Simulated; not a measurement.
# I_O in Al2O3 (R-3c), charge 0, part 2 of 2

Wanted: the geometry of I_O at charge 0 in Al2O3 (R-3c), and the states that it brings. We take a cell of 80 host atoms with 1 O taken out and 1 I put in.

Plane-wave PAW DFT, PBEsol; relaxation and single points of a defect supercell.

So far: Set-up; Relaxing the atoms, PBEsol.

### Step 3. Levels and charges at this geometry

Level of this step: plane-wave PAW DFT, PBEsol; single point of a neutral defect supercell on the structure relaxed with PBEsol; PAW set soft_1.

Defect states can disperse in a cell of this size, so the energy is taken again at a 2×2×2 shifted mesh, on the relaxed structure. This run also reports how far each state near the gap is spread, and the spin density at the nuclei.

The sampling is now a 2×2×2 shifted mesh.

File q0_M1.point/input.yaml:

```yaml
crystal:
  checkpoint: "../q0_M1.relax.run"
  host: checkpoint
basis:
  ecutwfc: 420
  xc_grid: 2
hamiltonian:
  xc: pbesol
  pseudopotentials: { kind: paw, paw: { folder: soft_1 }, xc_functional: pbe }
kpoints:
  mp_grid: { grid: [2, 2, 2], shift: [0.5, 0.5, 0.5] }
magnetization:
  spin_polarized: true
  initial_magnetization: 1
  spin_locking: { lock_magnetization: hard }
scf:
  occupations: { method: fermi_dirac, width: 0.01 }
  max_iter: 100
output:
  forces: true
  eigenvalues: true
  charged_corrections:
    epsilon: [3.29, 3.29, 3.26]
    static_epsilon: [9.66, 9.66, 11.75]
    defect_position: [0.625, 0.277916, 0.472084]
  eigenstates: { localisation: true }
  populations: true
  efg: {}
checkpoint:
  read: "../q0_M1.relax.run"
  write: "../q0_M1.point.run"
  compress: false
  write_wavefunctions: false
  write_every: 100000
```

Command:

```
> dft run input.yaml --threads 4 --pin off --max-ram 7536MiB --backend cpu --events-out ev --progress --plain --runs-dir out
```

Numbers of over 12 decimals in the logs are rounded to 6 here.

Log:

```text
[...]
crystal.checkpoint: the structure is that of <dir>, a `relax` run, at its step 6: its result, under pbesol at a charge of 0 e; 80 atoms read, 0 with a starting moment; crystal.structure_sha256 for this input is
I: output.efg is read without spin–orbit coupling, which moves field gradients at and beside such atoms by some per cent and up to a factor of two; PAW files take it under magnetization.noncollinear and magnetization.spin_orbit
[...]
Crystal: 80 atoms, lattice volume = 684.717 Å³
Basis set: ecut = 420 eV, 13355 PW (Γ), exchange–correlation on 144×144×144 points (8 copies of the dense FFT grid, shifted against one another)
Bands: 278, of which v1, the nominal top of the filled ones, is band 198 counted from 1 (197 counted from 0)
Symmetry: 1 space group operations
[...]
k-points: 4 of 8 (time reversal used)
[...]
Starting moments: Σ|m| = 1 μB on 80 of 80 sites; this step starts from the density that it was given
[...]
iter 1 solved again at ethr=2.26e-7 eV; its pass at ethr=3.10e-3 eV (dr2=8.91e-4 eV) is discarded
[...]
SCF iter   7: F=-50688.199698 eV  HF=-50688.199698 eV  |F-HF|=2.34e-9  |Δ(HF+E_count)|=   7.70e-9  Δρ=4.26e-7 (↑4.16e-7 ↓4.26e-7)  dr2=3.34e-9  dr2_m=3.80e-11  M=1.000 μB ∫|m|=1.011 μB  ethr=2.94e-12  ⟨swp⟩=2.4  Hψ=3839  notcnv=0
SCF 1 converged in 7 iterations: F = -50688.199698 eV  dr2 = 3.34e-9
[...]
SCF converged after 7 iterations
Stability checked in part: among states of this total moment the steps that led to this state did not find it unstable. No probe was made; neither looks for a lower state of another moment (fixed_total_moment; see scf.lower_state_search)
Magnetization: 1.0000 μB (198.0000 up, 197.0000 down)
Absolute magnetization: 1.0104 μB (∫|ρ↑−ρ↓|, with the PAW one-centre terms)
[...]
Per-site moments (μB) at R_I (Å): [(0.00425185, 0.754542), (0.00314148, 0.710714), (0.00326379, 0.763913), [... 77 left out ...]
Free energy (F): -50688.199698 eV
[...]
Internal energy: -50688.199698 eV  (E = F + TS)
E sigma→0 (E₀):  -50688.199698 eV
Entropy (-TS):   -0.000000 eV (-0.000 meV/atom)
Fermi energy:    14.813079 (↑ 15.377469, ↓ 11.779736) eV
[...]
--- Forces (eV/Å), atoms counted from 1 ---
  atom   1  Al     0.00565324    -0.00575251     0.01378700
  atom   2  Al     0.00037506     0.00054581    -0.01548704
  [... 13 atoms left out ...]
  atom  16  O      0.01979073    -0.00656837     0.00982753
  [... 1 atom left out ...]
  atom  18  O     -0.02264606     0.00927528     0.00655648
  [... 22 atoms left out ...]
  atom  41  Al    -0.00049384     0.00111156     0.01449217
  [... 3 atoms left out ...]
  atom  45  O      0.03984725     0.00594547    -0.00948711
  [... 3 atoms left out ...]
  atom  49  I      0.00407854    -0.00698764     0.00039041
  [... 3 atoms left out ...]
  atom  53  Al    -0.00337702     0.00917805    -0.01355365
  atom  54  Al    -0.00592928     0.00814645     0.01355767
  [... 3 atoms left out ...]
  atom  58  O      0.00381991     0.02402213    -0.00622026
  [... 21 atoms left out ...]
  atom  80  O     -0.00429413    -0.02053872    -0.01018449
  max |Σ_I F_I| component: 3.40e-6 eV/Å
--- PAW observables at the nuclei: V_zz in 10²¹ V/m², potentials from the cell's mean, atoms counted from 1 ---
  [... 2 lines on atoms farther from the defect left out ...]
  atom   2  Al V_zz =    -3.408248   η = 0.7403   by run symmetry: allowed
            electrostatic potential = -1232.524407 V   contact ρ = 10083.681429 e/Å³   contact ρ_s (e/Å³): all electrons +0.403787, valence +0.413651
  [... 26 lines on atoms farther from the defect left out ...]
  atom  16  O  V_zz =    +3.752271   η = 0.3765   by run symmetry: allowed
[...]
atom  18  O  V_zz =    +3.743615   η = 0.8782   by run symmetry: allowed
[...]
atom  41  Al V_zz =    -3.405832   η = 0.7380   by run symmetry: allowed
[...]
atom  45  O  V_zz =    -3.068518   η = 0.7288   by run symmetry: allowed
[...]
atom  49  I  V_zz =   -12.653895   η = 0.7353   by run symmetry: allowed
[...]
atom  53  Al V_zz =    -3.003475   η = 0.5552   by run symmetry: allowed
[...]
atom  54  Al V_zz =    -3.002298   η = 0.5559   by run symmetry: allowed
[...]
atom  58  O  V_zz =    +3.742971   η = 0.8778   by run symmetry: allowed
[...]
atom  80  O  V_zz =    +3.751212   η = 0.3768   by run symmetry: allowed
[...]
--- Band table (eV; the first three rows and the last of 8) ---
[...]
[... further k-points left out ...]
--- Löwdin populations: 80 sites ---
  site symbol       q [e]    m [muB]
     0     Al      1.7517     0.0186
     1     Al      1.9235     0.0235
  [... 13 atoms left out ...]
    15      O      6.7848     0.0075
  [... 1 atom left out ...]
    17      O      6.7885     0.0080
  [... 22 atoms left out ...]
    40     Al      1.9235     0.0235
  [... 3 atoms left out ...]
    44      O      6.7785     0.0092
  [... 3 atoms left out ...]
    48      I     16.3351     0.0041
  [... 3 atoms left out ...]
    52     Al      1.8886     0.0300
    53     Al      1.8886     0.0300
  [... 3 atoms left out ...]
    57      O      6.7884     0.0080
  [... 21 atoms left out ...]
    79      O      6.7848     0.0075
  spilling = 0.008004 (of n_electrons = 395.000000)
```

Wall time 2.3 min (4 threads of Arm Neoverse V1, shared host); peak memory 4 GiB.

Under PBEsol at a 2×2×2 shifted mesh the largest force component on this structure is 0.04 eV/Å.

From eigenstates.tsv, first k-point; energies on the run's zero. The participation number counts the atoms that a state is spread over, of 80; bands count from 0.

```
spin  band  energy (eV)  occupation  participation  largest share on  share
down   191        7.873        1.00           27.0               O16   0.09
down   192        7.908        1.00           37.5               O66   0.06
down   193        7.947        1.00           37.4               O80   0.07
down   194        8.582        1.00           11.2               I49   0.24
down   195        8.981        1.00            9.0               I49   0.27
down   196        9.152        1.00            6.2               I49   0.36
down   197       14.394        0.00           77.7              Al53   0.02
down   198       15.550        0.00           15.7               I49   0.14
down   199       15.846        0.00           61.5              Al53   0.04
down   200       15.934        0.00           13.6               I49   0.18
down   201       16.448        0.00           27.3               I49   0.12
  up   192        7.894        1.00           37.4               O66   0.06
  up   193        7.933        1.00           37.7               O80   0.07
  up   194        8.570        1.00           11.1               I49   0.24
  up   195        8.968        1.00            9.0               I49   0.27
  up   196        9.140        1.00            6.1               I49   0.36
  up   197       14.341        1.00           77.5              Al53   0.02
  up   198       15.517        0.00           16.9               I49   0.14
  up   199       15.794        0.00           57.2              Al53   0.05
  up   200       15.905        0.00           13.7               I49   0.17
  up   201       16.412        0.00           28.4               I49   0.12
  up   202       16.472        0.00           27.7               I49   0.13
```

Löwdin populations of the atoms near the centre, and their excess over far atoms of the same element, which can also hold differences between inequivalent host sites (the log counts sites from 0):

```
atom  distance from the centre (Å)  electrons  excess
 I49                          0.21     16.335       -
Al54                          2.24      1.889   0.135
Al53                          2.24      1.889   0.135
Al41                          2.39      1.924   0.170
 Al2                          2.40      1.923   0.170
 O80                          2.58      6.785   0.007
 O16                          2.58      6.785   0.007
 O58                          2.73      6.788   0.011
```

The atoms' spheres hold 0.44 of the 1 μB, none over 0.01 μB.

Isotropic hyperfine couplings from the contact spin densities (Fermi contact term with core polarisation, no dipolar part), the largest:

```
atom  isotope  distance from the centre (Å)  contact spin density (e/Å³)  A (MHz)
 I49     127I                          0.21                         2.18    290.6
Al62     27Al                          3.19                        0.707    122.1
Al11     27Al                          3.20                        0.706    122.0
Al44     27Al                          3.42                        0.669    115.6
Al73     27Al                          3.42                        0.669    115.5
Al54     27Al                          2.24                        0.589    101.8
Al53     27Al                          2.24                        0.587    101.5
Al63     27Al                          3.63                        0.571     98.6
Al64     27Al                          3.63                        0.571     98.6
Al42     27Al                          3.94                        0.521     90.0
```

From the caveats of place-levels on the PBEsol run of this state at a 2×2×2 shifted mesh, each cut to its opening words:

- charge 0 (1 μB): a band-filling correction moves a carrier to the host's band edge, which changes its energy by -0.745 eV
- charge 0 (1 μB): its displacements don't fall off away from the defect: farther atoms stand 0.022 Å off the host's places
- charge 0 (1 μB): its moments are held at its close (magnetization.spin_locking), by a field of 0.419 eV a Bohr magneton, and its energy and levels are of the state that this [...]

### Step 4. Outcome

| Item | Value |
| --- | --- |
| charge | 0 |
| total moment | 1.00 μB, locked in the input |
| energy gained in the first finished relaxation of this state as set up | 14.95 eV, from the randomly displaced start |
| largest displacement from the ideal sites | 0.54 Å |
| neighbours of I49 | Al 2.29, Al 2.29, Al 2.40, Al 2.40, O 2.73, O 2.73, O 2.76, O 2.76, O 2.78, O 2.78 Å |
| move of I49 off its site | 0.21 Å |
| states at the filling edge | highest filled above lowest empty |

At charge 0 the cell relaxes by 14.95 eV from its start (a figure that depends in part on that start) in its first finished relaxation; after the last one (PBEsol) atoms stand up to 0.54 Å from the ideal sites. place-levels (PBEsol) holds charge 0 at 1 μB, and puts (+1/0) at 6.06 eV (with band filling) and (0/−1) at 6.07 eV (with band filling) above the valence top, with a gap of 6.04 eV. The energy fell by 14.949 eV from the randomly displaced start; against the sites as typed, Al2 ends farthest off, by 0.54 Å, once the mean shift is taken out. Under PBEsol at a 2×2×2 shifted mesh, the highest filled level lies above the lowest empty one, over k-points or spin channels, under a smearing of 0.01 eV. Under PBEsol at a 2×2×2 shifted mesh, the place-levels run that reads this state adds a band-filling term of -0.75 eV, which it does where it finds carriers beyond a band edge of the host. Under PBEsol the spin or a carrier reads as spread out; as far as it is, those hyperfine couplings shrink as the cell grows and aren't those of a centre alone. What this leaves open: PBEsol makes the gap too small and tends to spread out bound carriers; spin–orbit coupling, which can matter with heavy atoms, is left out.

[Logs are printed without paths, hosts, clocks, repeated set-up lines and the standing remarks that a program may print on its own settings, such as how far it seeks lower states.]

[Hosts, paths, dates, database ids (printed as entryN), source tags and the programs' standing remarks are cut or masked in the printed files.]

[A defect's name tells the site on which it was built; relaxed atoms can leave that site.]

[For some hosts the program warned that the k-mesh of the response run may be too coarse for force constants and the static dielectric constant; such warnings are not shown here.]
